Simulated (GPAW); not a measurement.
## STM contrast on a 7-layer slab of Cr(110)

What would a tunnelling microscope show on a 7-layer slab of Cr(110)?

Main program and level: GPAW 26.7.0; GPAW, PAW setups; slab in vacuum, relaxation, in the first sound run; inputs show where later runs differ.

## Step 1: The starting structure

The cell holds 7 atoms: 7 Cr. Its edges and angles: a = 2.494 Å, b = 2.494 Å, c = 28.219 Å, α = 90.0°, β = 90.0°, γ = 70.5°. Vacuum lies along c.

## Step 2: Relaxation

The atoms are relaxed first, since the surface dipole, and with it the work function, follows the positions of the outer layers. The lowest 3 atoms are held at bulk positions and keep their forces.

run.py

```python
import json
import numpy as np
from ase import Atoms
from ase.constraints import FixAtoms
from ase.optimize import BFGS
from gpaw import GPAW, PW

slab = Atoms(
    ['Cr', 'Cr', 'Cr', 'Cr', 'Cr', 'Cr', 'Cr'],
    positions=[
        [0.00000, 0.00000, 8.00000],
        [2.03647, 0.00000, 10.03647],
        [0.00000, 0.00000, 12.07294],
        [2.03647, 0.00000, 14.10940],
        [0.00000, 0.00000, 16.14587],
        [2.03647, 0.00000, 18.18234],
        [0.00000, 0.00000, 20.21881]],
    cell=[[2.03647, -1.44, 0.0], [2.03647, 1.44, 0.0], [0.0, 0.0, 28.21881]],
    pbc=[True, True, False])

slab.calc = GPAW(mode=PW(400), xc='PBE', kpts={'size': (13, 13, 1), 'gamma': True},
                 occupations={'name': 'fermi-dirac', 'width': 0.1}, nbands='160%',
                 convergence={'density': 1e-05}, maxiter=200,
                 poissonsolver={'dipolelayer': 'xy'},
                 symmetry={'tolerance': 1e-3, 'extra_ids': [1, 1, 1, 0, 0, 0, 0]}, txt='slab.txt')
result = {}
slab.set_constraint(FixAtoms([0, 1, 2]))
path = []
opt = BFGS(slab, maxstep=0.2)
opt.attach(lambda: path.append((slab.get_potential_energy(), slab.positions.tolist(), slab.get_forces().tolist())))
result['relaxed'] = bool(opt.run(fmax=0.03, steps=40))
result['path'] = path
energy = slab.get_potential_energy()
fermi = slab.calc.get_fermi_level()
v = slab.calc.get_electrostatic_potential().mean((0, 1)) - fermi
n = slab.calc.get_pseudo_density().mean((0, 1))
L = slab.cell[2, 2]
z = np.arange(len(v)) * L / len(v)
low, high = slab.positions[:, 2].min(), slab.positions[:, 2].max()
below, above = np.interp([low - 5.8, high + 5.8], z, v)
slopes = [np.interp(x, z, np.gradient(v, z)) for x in (low - 5.8, high + 5.8)]
eps = np.array([[slab.calc.get_eigenvalues(k, s) for k in range(len(slab.calc.get_ibz_k_points()))]
                for s in range(slab.calc.get_number_of_spins())]) - fermi
top, bottom = eps[eps < 0].max(), eps[eps > 0].min()
dipole = slab.get_dipole_moment()[2]
print(f'energy {energy:.4f} eV, Fermi level {fermi:.4f} eV, dipole {dipole:.5f} e A')
print(f'potential 5.8 A off the faces, from the Fermi level: lower {below:.4f} eV, upper {above:.4f} eV')
print(f'slope of the potential there: lower {slopes[0]:.5f}, upper {slopes[1]:.5f} eV/A')
print(f'nearest levels on the mesh: {top:.4f} and {bottom:.4f} eV')
print('magnetic moment', round(slab.get_magnetic_moment(), 3))
result.update(energy=energy, fermi=fermi, dipole=dipole, below=below, above=above, slopes=slopes, edges=[top, bottom],
              z=z.tolist(), v=v.tolist(), n=n.tolist(), positions=slab.positions.tolist(),
              forces=slab.get_forces(apply_constraint=False).tolist(), moments=slab.get_magnetic_moments().tolist())
json.dump(result, open('result.json', 'w'))
```

Run with:

```sh
$ OMP_NUM_THREADS=1 OPENBLAS_NUM_THREADS=1 python run.py
```

The log of the run:

```text
Step          Energy          fmax
BFGS:    0      -63.113244        0.739416
BFGS:    1      -63.123251        0.675422
BFGS:    2      -63.157278        0.357229
BFGS:    3      -63.159197        0.261872
BFGS:    4      -63.162898        0.195040
BFGS:    5      -63.167729        0.182385
BFGS:    6      -63.170720        0.273894
BFGS:    7      -63.173115        0.294895
BFGS:    8      -63.175466        0.258840
BFGS:    9      -63.179587        0.174088
BFGS:   10      -63.183310        0.269021
BFGS:   11      -63.186178        0.300096
BFGS:   12      -63.188436        0.247567
BFGS:   13      -63.190426        0.132541
BFGS:   14      -63.191464        0.057372
BFGS:   15      -63.191771        0.016714
energy -63.0794 eV, Fermi level 3.1855 eV, dipole 0.00546 e A
potential 5.8 A off the faces, from the Fermi level: lower 4.8424 eV, upper 4.7054 eV
slope of the potential there: lower -0.00031, upper 0.00044 eV/A
nearest levels on the mesh: -0.0209 and 0.0019 eV
magnetic moment 0.0
```

The job ended after 79 min (1 thread of Arm Neoverse V1, shared host; peak memory 0.3 GiB).

This run has no spin polarisation, although Cr can carry a moment.

Relaxation path:

```csv
step,energy less that of the first step (eV),largest force (eV/Å)
1,0.0000,0.7394
2,-0.0103,0.6754
3,-0.0470,0.3572
4,-0.0487,0.2619
5,-0.0522,0.1950
6,-0.0572,0.1824
7,-0.0606,0.2739
8,-0.0634,0.2949
9,-0.0660,0.2588
10,-0.0703,0.1741
11,-0.0740,0.2690
12,-0.0766,0.3001
13,-0.0786,0.2476
14,-0.0805,0.1325
15,-0.0817,0.0574
16,-0.0822,0.0167
```

The atoms that moved most (Å):

```csv
atom,dx,dy,dz,length
Cr7,0.000,0.000,-0.272,0.272
Cr6,0.000,0.000,-0.127,0.127
Cr5,0.000,0.000,-0.099,0.099
Cr4,0.000,0.000,-0.053,0.053
```

Numbers from this step:

| Item | Value |
| --- | --- |
| dipole along the normal | 0.005464 e·Å |
| levels nearest the Fermi level on the mesh | -0.02094, 0.001925 eV from the Fermi level |
| upper work function | 4.705 eV |
| lower work function | 4.842 eV |

The electrostatic potential energy of an electron (without an applied field's), less the Fermi level, planar mean oscillates, so the rows of the table below give means over windows of 1.99 Å about each position, cut where the curve ends. Its maxima inside the range that stand out by 2 % of the span (Å: eV): 9.0: -1.85, 11.1: -1.93, 13.1: -2.38, 15.1: -2.29, 17.0: -2.22, 19.0: -3.34. Its minima: 8.0: -21.8, 10.0: -22.4, 12.1: -22.1, 14.0: -22.1, 16.1: -22.1, 18.1: -22.4, 20.0: -22.0.

The electrostatic potential energy of an electron (without an applied field's), less the Fermi level, planar mean by z; means over each step:

```csv
z (Å),"electrostatic potential energy of an electron (without an applied field's), less the Fermi level, planar mean (eV)"
0.99,4.84
2.98,4.84
4.97,4.75
6.96,-3.28
8.95,-10.5
10.94,-10.6
12.93,-11.2
14.92,-11.1
16.91,-11.0
18.90,-12.3
20.89,-4.49
22.88,4.60
24.87,4.70
26.86,4.71
```

The pseudo valence density, planar mean oscillates, so the rows of the table below give means over windows of 1.99 Å about each position, cut where the curve ends. Its maxima inside the range that stand out by 2 % of the span (Å: e/Å³): 7.9: 0.791, 10.0: 0.780, 12.1: 0.774, 14.0: 0.776, 16.1: 0.776, 18.0: 0.765, 19.9: 0.771. Its minima: 9.0: 0.317, 11.1: 0.315, 13.2: 0.343, 15.1: 0.332, 17.1: 0.330, 19.0: 0.375.

Pseudo valence density, planar mean against z; means over each step:

```csv
z (Å),"pseudo valence density, planar mean (e/Å³)"
2.98,2.4e-5
4.97,0.00295
6.96,0.239
8.95,0.497
10.94,0.496
12.93,0.517
14.92,0.513
16.91,0.509
18.90,0.548
20.89,0.272
22.88,0.00354
24.87,2.9e-5
```

The relaxation lowered the energy of the cell by 0.0822 eV (energies extrapolated to zero smearing; the optimiser's log prints free energies). The largest force left on a free atom is 0.017 eV/Å.

## Step 3: Plane waves, PBE

With the geometry fixed, the planar mean of the potential gives the vacuum level on each side.

This step: GPAW, PAW setups; slab in vacuum (GPAW 26.7.0).

run.py: that of step 2 with these lines changed.

```diff
@@ -3,4 +3,3 @@
 from ase import Atoms
-from ase.constraints import FixAtoms
-from ase.optimize import BFGS
+from ase.dft.stm import STM
 from gpaw import GPAW, PW
@@ -11,8 +10,8 @@
         [0.00000, 0.00000, 8.00000],
-        [2.03647, 0.00000, 10.03647],
+        [2.03647, -0.00000, 10.03647],
         [0.00000, 0.00000, 12.07294],
-        [2.03647, 0.00000, 14.10940],
-        [0.00000, 0.00000, 16.14587],
-        [2.03647, 0.00000, 18.18234],
-        [0.00000, 0.00000, 20.21881]],
+        [2.03647, -0.00000, 14.05595],
+        [-0.00000, -0.00000, 16.04717],
+        [2.03647, -0.00000, 18.05578],
+        [-0.00000, 0.00000, 19.94654]],
     cell=[[2.03647, -1.44, 0.0], [2.03647, 1.44, 0.0], [0.0, 0.0, 28.21881]],
@@ -24,10 +23,4 @@
                  poissonsolver={'dipolelayer': 'xy'},
-                 symmetry={'tolerance': 1e-3, 'extra_ids': [1, 1, 1, 0, 0, 0, 0]}, txt='slab.txt')
+                 symmetry={'tolerance': 1e-3}, txt='slab.txt')
 result = {}
-slab.set_constraint(FixAtoms([0, 1, 2]))
-path = []
-opt = BFGS(slab, maxstep=0.2)
-opt.attach(lambda: path.append((slab.get_potential_energy(), slab.positions.tolist(), slab.get_forces().tolist())))
-result['relaxed'] = bool(opt.run(fmax=0.03, steps=40))
-result['path'] = path
 energy = slab.get_potential_energy()
@@ -53,2 +46,16 @@
               forces=slab.get_forces(apply_constraint=False).tolist(), moments=slab.get_magnetic_moments().tolist())
+
+# Images need the states of the whole zone, up to time reversal
+slab.calc = slab.calc.fixed_density(symmetry={'point_group': False}, txt='states.txt', nbands='280%',
+                                    convergence={'bands': 'CBM+2.3'})
+stm = STM(slab)
+result['stm'] = []
+for bias in [-1.5, 2.0]:
+    height = high + 3.0
+    current = stm.get_averaged_current(bias, height)
+    x, y, h = stm.scan(bias, current)
+    i, f = divmod(height / L * stm.ldos.shape[2], 1)
+    I = abs((1 - f) * stm.ldos[:, :, int(i)] + f * stm.ldos[:, :, int(i) + 1])
+    print(f'bias {bias} V: mean current at 3.0 A {current:.4e}, corrugation {np.ptp(h):.4f} A')
+    result['stm'].append(dict(bias=bias, current=current, h=(h - high).tolist(), I=I.tolist()))
 json.dump(result, open('result.json', 'w'))
```

The log of the run:

```text
energy -63.0794 eV, Fermi level 3.1856 eV, dipole 0.00555 e A
potential 5.8 A off the faces, from the Fermi level: lower 4.8422 eV, upper 4.7051 eV
slope of the potential there: lower -0.00030, upper 0.00043 eV/A
nearest levels on the mesh: -0.0209 and 0.0019 eV
magnetic moment 0.0
bias -1.5 V: mean current at 3.0 A 5.3428e-04, corrugation 0.0425 A
bias 2.0 V: mean current at 3.0 A 9.4297e-04, corrugation 0.0627 A
```

Wall time 14 min (1 thread); peak memory 0.64 GiB.

This step gave:

* dipole along the normal: 0.005547 e·Å
* levels nearest the Fermi level on the mesh: -0.02092, 0.001914 eV from the Fermi level
* corrugation -1.5: 0.04249 Å
* corrugation 2: 0.06274 Å

The electrostatic potential energy of an electron (without an applied field's), less the Fermi level, planar mean oscillates, so the rows of the table below give means over windows of 1.99 Å about each position, cut where the curve ends. Its maxima inside the range that stand out by 2 % of the span (Å: eV): 9.0: -1.85, 11.1: -1.93, 13.1: -2.38, 15.1: -2.29, 17.0: -2.22, 19.0: -3.34. Its minima: 8.0: -21.8, 10.0: -22.4, 12.1: -22.1, 14.0: -22.1, 16.1: -22.1, 18.1: -22.4, 20.0: -22.0.

The electrostatic potential energy of an electron (without an applied field's), less the Fermi level, planar mean by z; means over each step:

(Unchanged from step 2.)

The pseudo valence density, planar mean oscillates, so the rows of the table below give means over windows of 1.99 Å about each position, cut where the curve ends. Its maxima inside the range that stand out by 2 % of the span (Å: e/Å³): 7.9: 0.791, 10.0: 0.780, 12.1: 0.774, 14.0: 0.776, 16.1: 0.776, 18.0: 0.765, 19.9: 0.771. Its minima: 9.0: 0.317, 11.1: 0.315, 13.2: 0.343, 15.1: 0.332, 17.1: 0.330, 19.0: 0.375.

The pseudo valence density, planar mean by z; means over each step:

```csv
z (Å),"pseudo valence density, planar mean (e/Å³)"
2.98,2.4e-5
4.97,0.00295
6.96,0.239
8.95,0.497
10.94,0.496
12.93,0.517
14.92,0.513
16.91,0.509
18.90,0.548
20.89,0.272
22.88,0.00354
24.87,2.9e-5
```

Tip height over the top atom over a1 and a2. Sample bias -1.5 V, constant current at the mean current 3.0 Å over the top atom.

Values in Å, 12 rows by 12 columns:
```
2.976 2.977 2.982 2.989 2.998 3.004 3.006 3.005 3.001 2.993 2.984 2.979
2.982 2.982 2.984 2.989 2.997 3.005 3.008 3.008 3.004 2.998 2.990 2.984
2.991 2.989 2.989 2.992 2.998 3.005 3.011 3.012 3.010 3.004 2.998 2.993
2.999 2.998 2.997 2.998 3.001 3.007 3.013 3.015 3.014 3.010 3.004 3.001
3.003 3.004 3.005 3.005 3.007 3.010 3.014 3.016 3.015 3.012 3.008 3.005
3.004 3.006 3.008 3.011 3.013 3.014 3.015 3.014 3.013 3.011 3.008 3.006
3.003 3.005 3.008 3.012 3.015 3.016 3.014 3.010 3.007 3.005 3.005 3.004
2.999 3.001 3.004 3.010 3.014 3.015 3.013 3.007 3.001 2.998 2.997 2.998
2.991 2.993 2.998 3.004 3.010 3.012 3.011 3.005 2.998 2.992 2.989 2.989
2.982 2.984 2.990 2.998 3.004 3.008 3.008 3.005 2.997 2.989 2.984 2.982
2.976 2.979 2.984 2.993 3.001 3.005 3.006 3.004 2.998 2.989 2.982 2.977
2.974 2.976 2.982 2.991 2.999 3.003 3.004 3.003 2.999 2.991 2.982 2.976
```
Columns: a1 from 0 to 0.917; rows upwards: a2 from 0 to 0.917.

Local density of states summed over the bias window over a1 and a2. Sample bias -1.5 V, constant height 3.0 Å over the top atom.

Ten even steps from '0' (5.01 × 1e-4 arbitrary) to '9' (5.58 × 1e-4 arbitrary):
```
001356766420
112357776532
333357898654
555567999866
667778999976
677899999877
667999987776
566899976555
345689875333
123567775321
002466765310
001356665310
```
Columns: a1 from 0 to 0.917; rows upwards: a2 from 0 to 0.917.

Tip height over the top atom over a1 and a2. Sample bias 2 V, constant current at the mean current 3.0 Å over the top atom.

Values in Å, 12 rows by 12 columns:
```
3.029 3.027 3.022 3.014 3.005 2.998 2.995 2.997 3.002 3.011 3.019 3.026
3.023 3.022 3.017 3.009 3.001 2.994 2.990 2.991 2.996 3.004 3.013 3.019
3.014 3.014 3.009 3.002 2.993 2.987 2.983 2.984 2.988 2.996 3.004 3.011
3.006 3.005 3.001 2.993 2.985 2.979 2.977 2.978 2.982 2.988 2.996 3.002
3.000 2.998 2.994 2.987 2.979 2.973 2.971 2.973 2.978 2.984 2.991 2.997
2.998 2.995 2.990 2.983 2.977 2.971 2.968 2.971 2.977 2.983 2.990 2.995
3.000 2.997 2.991 2.984 2.978 2.973 2.971 2.973 2.979 2.987 2.994 2.998
3.006 3.002 2.996 2.988 2.982 2.978 2.977 2.979 2.985 2.993 3.001 3.005
3.014 3.011 3.004 2.996 2.988 2.984 2.983 2.987 2.993 3.002 3.009 3.014
3.023 3.019 3.013 3.004 2.996 2.991 2.990 2.994 3.001 3.009 3.017 3.022
3.029 3.026 3.019 3.011 3.002 2.997 2.995 2.998 3.005 3.014 3.022 3.027
3.031 3.029 3.023 3.014 3.006 3.000 2.998 3.000 3.006 3.014 3.023 3.029
```
Columns: a1 from 0 to 0.917; rows upwards: a2 from 0 to 0.917.

Local density of states summed over the bias window over a1 and a2. Sample bias 2 V, constant height 3.0 Å over the top atom.

Values in units of 1e-3 arbitrary, 12 rows by 12 columns:
```
1.0 1.0 1.0 1.0 1.0 0.9 0.9 0.9 0.9 1.0 1.0 1.0
1.0 1.0 1.0 1.0 0.9 0.9 0.9 0.9 0.9 1.0 1.0 1.0
1.0 1.0 1.0 0.9 0.9 0.9 0.9 0.9 0.9 0.9 1.0 1.0
1.0 1.0 0.9 0.9 0.9 0.9 0.9 0.9 0.9 0.9 0.9 0.9
0.9 0.9 0.9 0.9 0.9 0.9 0.9 0.9 0.9 0.9 0.9 0.9
0.9 0.9 0.9 0.9 0.9 0.9 0.9 0.9 0.9 0.9 0.9 0.9
0.9 0.9 0.9 0.9 0.9 0.9 0.9 0.9 0.9 0.9 0.9 0.9
1.0 0.9 0.9 0.9 0.9 0.9 0.9 0.9 0.9 0.9 0.9 1.0
1.0 1.0 1.0 0.9 0.9 0.9 0.9 0.9 0.9 0.9 1.0 1.0
1.0 1.0 1.0 1.0 0.9 0.9 0.9 0.9 0.9 1.0 1.0 1.0
1.0 1.0 1.0 1.0 0.9 0.9 0.9 0.9 1.0 1.0 1.0 1.0
1.0 1.0 1.0 1.0 1.0 0.9 0.9 0.9 1.0 1.0 1.0 1.0
```
Columns: a1 from 0 to 0.917; rows upwards: a2 from 0 to 0.917.

Force by atom:

```csv
atom,x (eV/Å),y (eV/Å),z (eV/Å),size
Cr1,0.000,0.000,0.739,0.739
Cr2,0.000,0.000,-0.478,0.478
Cr3,0.000,0.000,-0.265,0.265
Cr4,0.000,0.000,0.006,0.006
Cr5,0.000,0.000,-0.001,0.001
Cr6,0.000,0.000,0.016,0.016
Cr7,0.000,0.000,-0.017,0.017
```

The potential is flat to 4.3e-4 eV/Å where it is read, so the vacuum is wide enough.

## Step 4: Outcome

```yaml
work_function_upper_and_lower_face: 4.705 and 4.842 eV
dipole_along_the_normal: 0.00555 e Å
corrugation_at_minus_1p5_v: 0.0425 Å
corrugation_at_2_v: 0.0627 Å
```

In words: The corrugation at constant current is largest at 2 V, where the tip height varies by 0.063 Å over the cell. Negative sample bias images filled states, positive bias empty ones. The two faces differ by 0.14 eV, the step that the slab's dipole makes (e p/(ε0 A) gives 0.17 eV), so the dipole layer is needed. The lowest atoms were held at bulk positions, which alone makes the faces unlike. The measured value for polycrystalline Cr, which weights the faces of low work function, is 4.5 eV (as compiled in "Anisotropic work function of elemental crystals", 2019, arxiv:1902.07811); the relaxed upper face lies 0.21 eV over it with PBE. Measured work functions scatter by a tenth of an eV or more between methods. The images are of Tersoff-Hamann type: an s-wave tip, no tip-sample forces, heights closer than in a microscope. The runs had no spin polarisation, so a magnetic state, which thin layers of d-metal atoms can have, wasn't tested. The in-plane lattice was kept as typed, which isn't the functional's own and leaves some strain; spin-orbit coupling and temperature are left out.

[Logs are printed without paths, hosts, clocks, repeated set-up lines and the standing remarks that a program may print on its own settings, such as how far it seeks lower states.]

[Hosts, paths, dates, database ids (printed as entryN), source tags and the programs' standing remarks are cut or masked in the printed files.]
